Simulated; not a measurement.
# V_C-Sb_C in C (Fd-3m), charge −1, part 2 of 2

How does the lattice of C (Fd-3m) respond to V_C-Sb_C at charge −1, and which states lie at the filling edge? The model is a cell of 128 host atoms with 1 site emptied and Sb put on another atom's site.

Plane-wave PAW DFT, PBEsol; relaxation and single points of a defect supercell at fixed charge in a uniform background.

So far: Starting point; Geometry, PBEsol.

### 3. Single point

Level of this step: plane-wave PAW DFT, PBEsol; single point of a charged defect supercell on the structure relaxed with PBEsol; PAW set soft_1.

The relaxed structure is kept and the sampling changed to a 2×2×2 shifted mesh. This run also reports how far each state near the gap is spread.

The sampling is now a 2×2×2 shifted mesh.

Contents of qm1.point/input.yaml:

```yaml
crystal:
  checkpoint: "../qm1.relax.run"
  host: checkpoint
total_charge: -1
basis:
  ecutwfc: 420
  xc_grid: 2
hamiltonian:
  xc: pbesol
  pseudopotentials: { kind: paw, paw: { folder: soft_1 }, xc_functional: pbe }
kpoints:
  mp_grid: { grid: [2, 2, 2], shift: [0.5, 0.5, 0.5] }
scf:
  occupations: { method: fermi_dirac, width: 0.01 }
  max_iter: 80
output:
  forces: true
  eigenvalues: true
  charged_corrections:
    epsilon: 5.87
    static_epsilon: 5.87
    defect_position: [0.40625, 0.53125, 0.53125]
  eigenstates: { localisation: true }
  populations: true
  band_densities: [{ bands: [v1, v1] }, { bands: [c1, c1] }]
  write_density: true
  write_potential: true
  volumetric_format: npy
  elf: true
checkpoint:
  read: "../qm1.relax.run"
  write: "../qm1.point.run"
  compress: false
  write_wavefunctions: false
  write_every: 100000
```

Started as:

```
dft run input.yaml --threads 4 --pin off --max-ram 15073MiB --backend cpu --events-out ev --progress --plain --runs-dir out
```

Numbers of over 12 decimals in the logs are rounded to 6 here.

Output:

```text
[...]
crystal.checkpoint: the structure is that of <dir>, a `relax` run, at its step 7: its result, under pbesol at a charge of -1 e; 127 atoms read, 0 with a starting moment; crystal.structure_sha256 for this input is
[...]
Crystal: 127 atoms, lattice volume = 718.100 Å³
Basis set: ecut = 420 eV, 14163 PW (Γ), exchange–correlation on 144×144×144 points (8 copies of the dense FFT grid, shifted against one another)
Bands: 387, of which v1, the nominal top of the filled ones, is band 260 counted from 1 (259 counted from 0)
Symmetry: 1 space group operations
[...]
k-points: 4 of 8 (time reversal used)
[...]
iter 1 solved again at ethr=4.81e-6 eV; its pass at ethr=3.10e-3 eV (dr2=2.50e-2 eV) is discarded
[...]
SCF iter   6: F=-37463.258452 eV  HF=-37463.258452 eV  |F-HF|=1.48e-9  |Δ(HF+E_count)|=   1.21e-8  Δρ=1.71e-6  dr2=1.27e-8  ethr=1.92e-11  ⟨swp⟩=14.2  Hψ=9962  notcnv=0
SCF 1 converged in 6 iterations: F = -37463.258452 eV  dr2 = 1.27e-8
[...]
SCF converged after 6 iterations
Free energy (F): -37463.258452 eV
[...]
Internal energy: -37463.258452 eV  (E = F + TS)
E sigma→0 (E₀):  -37463.258452 eV
Fermi energy:    16.572461 eV
[...]
--- Forces (eV/Å), atoms counted from 1 ---
  atom   1  C      0.03858123     0.03185040     0.03195504
  atom   2  C     -0.03290668    -0.03283783    -0.03584652
  [... 49 atoms left out ...]
  atom  52  C     -0.03728432    -0.04505230     0.00063002
  atom  53  C      0.03083816     0.15370770     0.15845484
  atom  54  Sb    -0.00414076    -0.00636903     0.00444896
  atom  55  C      0.04314771    -0.08265232    -0.01973606
  [... 5 atoms left out ...]
  atom  61  C      0.04230251    -0.01719954    -0.08212522
  [... 15 atoms left out ...]
  atom  77  C      0.03589594     0.02663564     0.01189283
  atom  78  C     -0.04208893     0.01638826     0.08672138
  [... 4 atoms left out ...]
  atom  83  C      0.03481958     0.01597370     0.03000006
  atom  84  C     -0.04703341     0.08052117     0.02126571
  atom  85  C     -0.03595069    -0.16092686    -0.15341934
  [... 42 atoms left out ...]
  max |Σ_I F_I| component: 1.46e-6 eV/Å
--- Charged-cell corrections in eV (Makov–Payne, q = -1.000 e, ε = 5.870) ---
[...]
E_corr1          = +0.395605  (monopole, q²α_M/2εL)
[...]
--- Band table (eV) ---
[...]
[... further k-points left out ...]
--- Löwdin populations: 127 sites ---
  site symbol       q [e]
     0      C      3.9926
     1      C      3.9925
  [... 49 atoms left out ...]
    51      C      3.9959
    52      C      4.3114
    53     Sb     13.3260
    54      C      4.3120
  [... 5 atoms left out ...]
    60      C      4.3120
  [... 15 atoms left out ...]
    76      C      3.9960
    77      C      4.3119
  [... 4 atoms left out ...]
    82      C      3.9960
    83      C      4.3120
    84      C      4.3114
  [... 42 atoms left out ...]
  spilling = 0.003333 (of n_electrons = 520.000000)
--- Band densities, each state counted as filled ---
  window                                       electrons  max residual (eV)  cut levels
  bands: [v1, v1]                               2.000000             1.7e-9           0
  bands: [c1, c1]                               2.000000             1.8e-4           0
```

Elapsed: 1.7 min, on 4 threads of Arm Neoverse V2, shared host; peak memory 5 GiB; 6.4 min of CPU time.

The column dr2 measures how far the density is from self-consistency, as an energy; F and HF (Harris–Foulkes) agree once it is small.

Under PBEsol at a 2×2×2 shifted mesh the largest force component on this structure is 0.16 eV/Å, so it isn't at rest in these settings.

States next to the filling edge at the first k-point, on the run's own zero (eigenstates.tsv). The participation number counts the atoms that a state is spread over, of 127; bands count from 0.

```
spin  band  energy (eV)  occupation  participation  largest share on  share
both   254       12.813        2.00           30.6              Sb54   0.08
both   255       12.997        2.00           80.8               C53   0.04
both   256       13.245        2.00          110.1               C61   0.02
both   257       13.417        2.00          122.3               C63   0.01
both   258       14.805        2.00           12.2               C53   0.18
both   259       15.124        2.00           13.2               C61   0.13
both   260       18.241        0.00          116.5               C63   0.01
both   261       18.257        0.00          121.2              Sb54   0.01
both   262       18.305        0.00          111.7               C34   0.02
both   263       18.335        0.00          119.3               C33   0.01
both   264       18.338        0.00          114.3               C21   0.01
```

Under PBEsol at the first k-point of a 2×2×2 shifted mesh, the highest filled state is spread over 13 of 127 atoms, and the lowest empty one, 3.12 eV above it, is spread over 117 of 127 atoms.

Valence electrons by atom (Löwdin), nearest atoms first, with the excess over far atoms of the same element, which can also hold differences between inequivalent host sites (the log counts sites from 0):

```
atom  distance from the centre (Å)  electrons  excess
Sb54                          0.01     13.326       -
 C84                          2.06      4.312   0.319
 C78                          2.06      4.312   0.319
 C61                          2.07      4.312   0.319
 C55                          2.07      4.312   0.319
 C53                          2.07      4.311   0.319
 C85                          2.07      4.311   0.318
 C83                          2.69      3.996   0.003
```

Smooth density of the highest filled band in the ac plane at fractional y = 0.531, through the centre, with atoms of C and Sb within 0.45 Å of it.

Values in Å⁻³, 13 rows by 16 columns, each cell a mean:
```
0.02 0.00 0.00 0.01 0.02 0.01 0.00 0.00 0.00 0.00 0.00 0.00 0.00 0.00 0.00 0.01
0.01 0.00 0.01 0.01 0.01 0.01 0.00 0.00 0.01 0.01 0.00 0.00 0.00 0.00 0.00 0.00
0.00 0.00 0.00 0.02 0.01 0.00 0.00 0.01 0.02 0.01 0.00 0.00 0.00 0.00 0.00 0.00
0.00 0.00 0.00 0.08 0.15 0.03 0.00 0.00 0.01 0.00 0.00 0.00 0.00 0.00 0.00 0.00
0.00 0.00 0.00 0.02 0.05 0.03 0.00 0.01 0.02 0.02 0.01 0.00 0.00 0.00 0.00 0.00
0.01 0.00 0.00 0.04 0.03 0.01 0.04 0.02 0.09 0.08 0.01 0.00 0.01 0.01 0.00 0.01
0.01 0.00 0.01 0.04 0.12 0.03 0.03 0.02 0.02 0.04 0.01 0.00 0.01 0.01 0.00 0.01
0.00 0.00 0.00 0.02 0.02 0.01 0.00 0.02 0.06 0.03 0.00 0.00 0.00 0.00 0.00 0.00
0.00 0.00 0.00 0.00 0.01 0.00 0.00 0.01 0.10 0.12 0.01 0.00 0.00 0.00 0.00 0.00
0.00 0.00 0.00 0.01 0.02 0.01 0.00 0.00 0.01 0.02 0.01 0.00 0.00 0.00 0.00 0.00
0.00 0.00 0.00 0.00 0.01 0.00 0.00 0.01 0.01 0.01 0.01 0.00 0.01 0.00 0.00 0.00
0.00 0.00 0.00 0.00 0.00 0.00 0.00 0.00 0.02 0.01 0.00 0.00 0.01 0.02 0.00 0.00
0.00 0.00 0.00 0.00 0.01 0.00 0.00 0.00 0.01 0.01 0.00 0.00 0.00 0.00 0.00 0.00
```
Columns run along a (10.1 Å), rows up along c (10.1 Å). Atoms in or near the plane, at fractional coordinates: C at (0.00, 0.00), C at (0.06, 0.06), C at (0.00, 0.25), C at (0.06, 0.31), C at (0.00, 0.50), C at (0.07, 0.56), C at (0.00, 0.75), C at (0.07, 0.81), C at (0.25, 0.00), C at (0.31, 0.06), C at (0.25, 0.25), C at (0.31, 0.31), C at (0.25, 0.49), Sb at (0.41, 0.53) and more.

Smooth density of the lowest empty band in the ac plane at fractional y = 0.531, through the centre, with atoms of C and Sb within 0.45 Å of it.

Ten steps, logarithmic in the rise over the least value, from '_' (0.21 × 1e-3 Å⁻³) to '@' (8.84 × 1e-3 Å⁻³), each cell a mean:
```
@@%%##++++**%%####**==--**##****++++**##%%%%%%**++++##@@
######****++++******==__--++**++--::==**####**++++++**##
****######**====**####++++++**++==--==**####**++********
##%%%%%%%%####**##%%%%##########**++**####%%%%%%########
####%%##**%%%%%%##%%%%**%%@@####%%##**%%%%%%##%%##**%%%%
@@##****==##@@@@####**--##@@%%****##++##@@%%****##++%%@@
@@%%##****##@@@@##++**++**%%##**==++====##%%%%++****##%%
######******####**++##%%****####**++++==++****++******##
**++********==::--**%%@@%%****%%%%##******##**==++**##**
##%%%%##****++::==####%%%%##**%%@@%%##%%%%##%%##++**####
++%%@@%%++##%%**++##**==**##++%%@@%%**@@@@####@@##**%%%%
%%##@@@@####@@@@****##==**##++++%%%%++%%@@@@++%%%%####@@
%%%%##%%####@@@@##**%%%%####++..++******%%%%##**####++**
**##********##%%##++%%@@@@##==::==********++****####**==
****++==++++++####****##%%**++####********######******++
##%%##++--====**##%%**++**++##@@@@##******%%@@@@##****++
++%%@@%%++**##++##@@%%--**####@@@@%%++******%%@@%%****##
%%##%%%%##**%%####%%%%####%%##%%%%%%####%%####%%%%##**%%
%%%%%%##**++****########%%%%##**####%%%%%%%%##########%%
++####**++--==++****++++**####====++######************++
**######++----++****==__--******++++++**##########**++++
##%%%%%%**++==****##**--==++####%%##++++**%%%%@@%%**++++
########**********####****####**####++++++##%%%%%%******
%%##**++++**##**####****######********########****++##%%
```
Columns run along a (10.1 Å), rows up along c (10.1 Å). Atoms in or near the plane, at fractional coordinates: C at (0.00, 0.00), C at (0.06, 0.06), C at (0.00, 0.25), C at (0.06, 0.31), C at (0.00, 0.50), C at (0.07, 0.56), C at (0.00, 0.75), C at (0.07, 0.81), C at (0.25, 0.00), C at (0.31, 0.06), C at (0.25, 0.25), C at (0.31, 0.31), C at (0.25, 0.49), Sb at (0.41, 0.53) and more.

Valence density in the ac plane at fractional y = 0.531, through the centre, with atoms of C and Sb within 0.45 Å of it. It is the smooth field of the valence electrons, not physical close to the nuclei.

Values in units of 1e0 e/Å³, 13 rows by 16 columns, each cell a mean:
```
1.6 0.7 0.4 1.0 1.6 0.7 0.4 1.1 1.6 0.7 0.4 1.1 1.6 0.7 0.4 1.1
1.4 1.2 0.5 0.5 1.5 1.3 0.5 0.5 1.4 1.3 0.4 0.4 1.4 1.2 0.4 0.4
1.5 1.6 1.5 1.4 1.6 1.6 1.4 1.4 1.7 1.6 1.4 1.3 1.5 1.6 1.4 1.2
1.6 0.8 0.6 1.1 1.4 0.8 0.6 1.2 1.7 0.8 0.6 1.3 1.6 0.8 0.6 1.3
1.4 1.0 0.2 0.2 0.6 0.9 0.7 0.6 1.4 1.1 0.3 0.5 1.4 1.0 0.3 0.5
1.5 1.7 1.1 0.7 0.5 3.2 8.8 2.8 1.1 1.5 1.3 1.0 1.5 1.7 1.2 1.0
1.6 1.0 1.1 1.5 1.4 1.3 6.7 5.2 0.7 0.5 0.8 1.5 1.6 1.0 1.0 1.5
1.5 0.8 0.3 0.8 1.5 0.8 0.4 0.8 0.8 0.4 0.2 0.6 1.5 0.8 0.2 0.6
1.4 1.5 0.9 0.7 1.5 1.5 0.8 0.7 1.3 1.4 0.8 0.7 1.4 1.5 0.9 0.7
1.6 1.2 1.3 1.6 1.7 1.3 1.3 1.6 1.7 1.3 1.3 1.6 1.6 1.2 1.2 1.6
1.5 0.7 0.3 0.9 1.6 0.7 0.3 0.9 1.6 0.8 0.3 0.9 1.5 0.7 0.3 0.8
1.4 1.4 0.6 0.6 1.4 1.4 0.6 0.5 1.4 1.4 0.6 0.5 1.4 1.4 0.6 0.5
1.6 1.4 1.4 1.5 1.7 1.5 1.4 1.5 1.7 1.5 1.4 1.5 1.6 1.5 1.4 1.5
```
Columns run along a (10.1 Å), rows up along c (10.1 Å). Atoms in or near the plane, at fractional coordinates: C at (0.00, 0.00), C at (0.06, 0.06), C at (0.00, 0.25), C at (0.06, 0.31), C at (0.00, 0.50), C at (0.07, 0.56), C at (0.00, 0.75), C at (0.07, 0.81), C at (0.25, 0.00), C at (0.31, 0.06), C at (0.25, 0.25), C at (0.31, 0.31), C at (0.25, 0.49), Sb at (0.41, 0.53) and more.

From the caveats of place-levels on the PBEsol run of this state at a 2×2×2 shifted mesh, each cut to its opening words:

- charge −1: it parts from the run at its places by a charge that spreads by about 1.5 Å along one vector (1.4 Å or more is wide), by its potential at epsilon 5.87, taken [...]

### 4. Results

```
charge                                                                 : −1
total moment                                                           : none, the run has no spin polarisation
energy gained in the first finished relaxation of this state as set up : 27.73 eV, from the randomly displaced start
largest displacement from the ideal sites                              : 0.76 Å
atoms nearest to the centre                                            : Sb 0.01, C 2.06, C 2.06, C 2.07, C 2.07, C 2.07, C 2.07 Å
highest filled state at the first k-point                              : spread over 13 of 127 atoms
lowest empty state at the first k-point                                : 3.12 eV above it, spread over 117 of 127 atoms
```

What this shows: At charge −1 the cell relaxes by 27.73 eV from its start (a figure that depends in part on that start) in its first finished relaxation; after the last one (PBEsol) atoms stand up to 0.76 Å from the ideal sites; at the first k-point the highest filled state is spread over 13 of 127 atoms and the lowest empty one lies 3.12 eV above it. place-levels (PBEsol) holds charge −1 at 0 μB (lowest) and 2 μB (3.16 eV over the lowest), and puts (0/−1) at 1.39 eV and (−1/−2) at 4.04 eV (with band filling) above the valence top, with a gap of 4.02 eV. The energy fell by 27.728 eV from the randomly displaced start; against the sites as typed, Sb54 ends farthest off, by 0.76 Å, once the mean shift is taken out. Against a neutral run at the same places, place-levels reads the difference in charge as wide (1.49 Å where it is widest against the cell, wide from 1.42 Å); the carrier so read can be that of either run. Limits: PBEsol makes the gap too small and tends to spread out bound carriers; spin–orbit coupling, which can matter with heavy atoms, is left out; force components of up to 0.16 eV/Å remain in a run at the final settings.

[Logs are printed without paths, hosts, clocks, repeated set-up lines and the standing remarks that a program may print on its own settings, such as how far it seeks lower states.]

[Hosts, paths, dates, database ids (printed as entryN), source tags and the programs' standing remarks are cut or masked in the printed files.]

[A defect's name tells the site on which it was built; relaxed atoms can leave that site.]

[For some hosts the program warned that the k-mesh of the response run may be too coarse for force constants and the static dielectric constant; such warnings are not shown here.]
